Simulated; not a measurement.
# Collinear magnetic orders of CrCl3, part 2 of 2

Wanted: the moments of CrCl3 and the energy of each order that was tried.

Plane-wave spin-polarised DFT; first run at PBE with U = 3.5 eV on Cr d; each input names its own settings.

So far. Step 2 (Run 1 (ferro ++)): The run ends ferromagnetic, with moments up to 2.81 μB.

### Step 3. Start 2: antiferro +−

Level of this step: PBE with U = 3.5 eV on Cr d; plane-wave spin-polarised DFT, collinear, PAW, self-consistent single point; PAW set soft_1.

Now an order with opposed moments, at the same cutoff and smearing.

To compare like with like, the orbital state of the lowest run so far is carried over.

File input.yaml:

```yaml
crystal:
  lattice:
    - [2.9980550308, 1.7309278791, 5.9617363935]
    - [-2.9980550308, 1.7309278791, 5.9617363935]
    - [0.0, -3.4618557582, 5.9617363935]
  atoms:
    - { symbol: Cr, position: [0.33346941, 0.33346941, 0.33346941], spin: 3.0 }
    - { symbol: Cr, position: [0.66653059, 0.66653059, 0.66653059], spin: -3.0 }
    - { symbol: Cl, position: [0.7189922, 0.07437532, 0.43065408] }
    - { symbol: Cl, position: [0.92562468, 0.56934592, 0.2810078] }
    - { symbol: Cl, position: [0.07437532, 0.43065408, 0.7189922] }
    - { symbol: Cl, position: [0.56934592, 0.2810078, 0.92562468] }
    - { symbol: Cl, position: [0.2810078, 0.92562468, 0.56934592] }
    - { symbol: Cl, position: [0.43065408, 0.7189922, 0.07437532] }
magnetization:
  spin_polarized: true
kpoints:
  mp_grid: { grid: [6, 6, 6] }
hamiltonian:
  xc: pbe
  hubbard:
    occupation_matrices:
      a0_more:
        matrix:
          - [0.9877, 0.0, 0.0, 0.0, 0.0]
          - [0.0, 0.6114, 0.0, 0.2655, -0.0004]
          - [0.0, 0.0, 0.6114, -0.0004, -0.2655]
          - [0.0, 0.2655, -0.0004, 0.8019, 0.0]
          - [0.0, -0.0004, -0.2655, 0.0, 0.8019]
      a0_less:
        matrix:
          - [0.0655, 0.0, 0.0, 0.0, 0.0]
          - [0.0, 0.1871, 0.0, -0.0829, 0.0001]
          - [0.0, 0.0, 0.1871, 0.0001, 0.0829]
          - [0.0, -0.0829, 0.0001, 0.1312, 0.0]
          - [0.0, 0.0001, 0.0829, 0.0, 0.1312]
      a1_more:
        matrix:
          - [0.9877, 0.0, 0.0, 0.0, 0.0]
          - [0.0, 0.6114, 0.0, 0.2655, -0.0004]
          - [0.0, 0.0, 0.6114, -0.0004, -0.2655]
          - [0.0, 0.2655, -0.0004, 0.8019, 0.0]
          - [0.0, -0.0004, -0.2655, 0.0, 0.8019]
      a1_less:
        matrix:
          - [0.0655, 0.0, 0.0, 0.0, 0.0]
          - [0.0, 0.1871, 0.0, -0.0829, 0.0001]
          - [0.0, 0.0, 0.1871, 0.0001, 0.0829]
          - [0.0, -0.0829, 0.0001, 0.1312, 0.0]
          - [0.0, 0.0001, 0.0829, 0.0, 0.1312]
    sites:
      - { site: 0, l: d, u_eff: 3.5, starting_ns: [{ spin: up, occupation_matrix: a0_more }, { spin: down, occupation_matrix: a0_less }] }
      - { site: 1, l: d, u_eff: 3.5, starting_ns: [{ spin: up, occupation_matrix: a1_less }, { spin: down, occupation_matrix: a1_more }] }
    projectors: ortho-atomic
  pseudopotentials: { kind: paw, paw: { folder: soft_1 } }
scf:
  occupations: { method: fermi_dirac, width: 0.05 }
  lower_state_search: "off"
checkpoint:
  write: ground.run
  compress: false
  write_wavefunctions: false
  write_every: 100000
```

Run with:

```sh
dft run input.yaml --threads 4 --pin off --max-ram 15360MiB --backend cpu --events-out ev --progress --plain --runs-dir out
```

Numbers of over 12 decimals in the logs are rounded to 6 here.

What it wrote:

```text
[...]
Crystal: 8 atoms, lattice volume = 185.628 Å³
Basis set: ecut = 420 eV, 3601 PW (Γ)
Bands: 46, of which v1, the nominal top of the filled ones, is band 35 counted from 1 (34 counted from 0)
Symmetry: 3 space group operations
[...]
k-points: 40 of 216 (time reversal used)
[...]
Starting moments: Σ|m| = 6 μB on 2 of 8 sites
Starting magnetic order: antiferromagnet; an inversion exchanges its spin sublattices: spin-degenerate at every k-point
[...]
SCF iter   1: F=—  HF=-13239.742859 eV  |F-HF|=—  |Δ(HF+E_count)|=         —  Δρ=4.63e-2 (↑4.63e-2 ↓4.63e-2)  dr2=2.69e1  dr2_m=4.75e-1  M=-0.000 μB ∫|m|=7.227 μB  β_m=1.00  ethr=3.10e-3  ⟨swp⟩=9.7  Hψ=19511  notcnv=0  defer=30
[...]
SCF iter  15: F=—  HF=-13237.544176 eV  |F-HF|=—  |Δ(HF+E_count)|=   1.12e-4  Δρ=1.64e-4 (↑1.64e-4 ↓1.64e-4)  dr2=6.34e-6  dr2_m=4.43e-5  M=0.000 μB ∫|m|=6.926 μB  β_m=0.30  ethr=2.52e-9  ⟨swp⟩=3.4  Hψ=7292  notcnv=0  defer=320
[...]
spin-set hold released at iteration 15 (site moments' squared step at or under half its running peak, from the soft ceiling on): the magnetisation degrees of freedom join the quasi-Newton model from the next iteration; the mixer history was flushed
SCF iter  16: F=—  HF=-13237.544243 eV  |F-HF|=—  |Δ(HF+E_count)|=   6.70e-5  Δρ=1.53e-4 (↑1.53e-4 ↓1.53e-4)  dr2=6.44e-7  dr2_m=3.98e-5  M=0.000 μB ∫|m|=6.922 μB  β_m=0.65  ethr=2.52e-9  ⟨swp⟩=2.9  Hψ=6179  notcnv=0  defer=320
[...]
SCF iter  19: F=-13237.544376 eV  HF=-13237.544376 eV  |F-HF|=2.75e-8  |Δ(HF+E_count)|=   1.45e-6  Δρ=3.64e-6 (↑3.63e-6 ↓3.64e-6)  dr2=2.39e-9  dr2_m=2.17e-8  M=0.000 μB ∫|m|=6.905 μB  ethr=1.43e-10  ⟨swp⟩=2.0  Hψ=11645  notcnv=0
SCF 1 converged in 19 iterations: F = -13237.544376 eV  dr2 = 2.39e-9
[...]
SCF converged after 19 iterations
Magnetization: 0.0000 μB (35.0000 up, 35.0000 down)
Absolute magnetization: 6.9053 μB (∫|ρ↑−ρ↓|, with the PAW one-centre terms)
[...]
Per-site moments (μB) at R_I (Å): [(2.779599, 0.969680), (-2.779599, 0.969680), (8.897822909401442e-5, 0.969680), (-8.899146024691111e-5, 0.969680), (8.897822909355997e-5, 0.969680), (-8.899146024638239e-5, 0.969680), (-8.899146024615502e-5, 0.969680), (8.897822909393217e-5, 0.969680)]
Free energy (F): -13237.544376 eV
[...]
Internal energy: -13237.544376 eV  (E = F + TS)
E sigma→0 (E₀):  -13237.544376 eV
Fermi energy:    4.111405 eV
[...]
--- Specified on-site occupations, and those of the state reported ---
  electrons in the specified blocks: 9.0328 specified, 9.0332 found
  site 1 (l=d) ↓: largest change of an orbital's occupation 0.0095; electrons 3.8143 specified, 3.7973 found; spectral distance 0.0129
  site 0 (l=d) ↑: largest change of an orbital's occupation 0.0095; electrons 3.8143 specified, 3.7973 found; spectral distance 0.0129
[...]
Occupation matrices written to <dir>
```

It took 26 s on 4 threads of Intel Xeon Platinum 8259CL at 2.50GHz (Skylake/Cascade Lake), shared host; peak memory 0.94 GiB; 1.7 min of CPU time.

Site moment by atom:

```csv
atom,site moment (μB)
Cr1,2.78
Cr2,-2.78
Cl3,0.00
Cl4,0.00
Cl5,0.00
Cl6,0.00
Cl7,0.00
Cl8,0.00
```

The run ends antiferromagnetic, with moments up to 2.78 μB, 5.12 meV an atom above the first run in free energy.

### Step 4. The states side by side

Lowest of the starts tried; no proof of the ground state. Ranking, by row:

```csv
typed order,final state,order kept,energy over the lowest (meV an atom),energy (meV a magnetic atom),largest moment (μB),net moment (μB a cell),atoms
ferro ++,ferromagnetic,yes,0,0,2.813,6,8
antiferro +-,antiferromagnetic,yes,5.123,20.49,2.78,0,8
```

### Step 5. Summary of results

```json
{"lowest state found": "ferromagnetic (typed ferro ++)", "largest site moment in that state": "2.81 μB", "net moment a cell in that state": "6 μB", "next state": "antiferromagnetic, 20.5 meV a magnetic atom higher"}
```

**Reading.** Of the runs that finished, the ferromagnetic state from the start «ferro ++» lies lowest, with moments up to 2.81 μB, 20 meV a magnetic atom below the next, an antiferromagnetic state. The moments on Cr change by no more than 2 % between the orders, so they keep their size.

Caveats: Only the starts of this study were tried; further patterns, canted and longer-period orders are not in the ranking. The cell is a computed entry of a database, at its computed volume; whether it is the phase that this substance takes at low temperature was not checked, so the results belong to this structure alone.

[Logs and program files are shortened in this print: banners, set-up blocks, solver, clock and traceback lines can be left out without a mark of their own.]

[Logs are printed without paths, hosts, clocks, repeated set-up lines and the standing remarks that a program may print on its own settings, such as how far it seeks lower states.]

[Hosts, paths, dates, database ids (printed as entryN), source tags and the programs' standing remarks are cut or masked in the printed files.]

[Where a cell is said to come from a database of computed structures, the database is the Materials Project.]
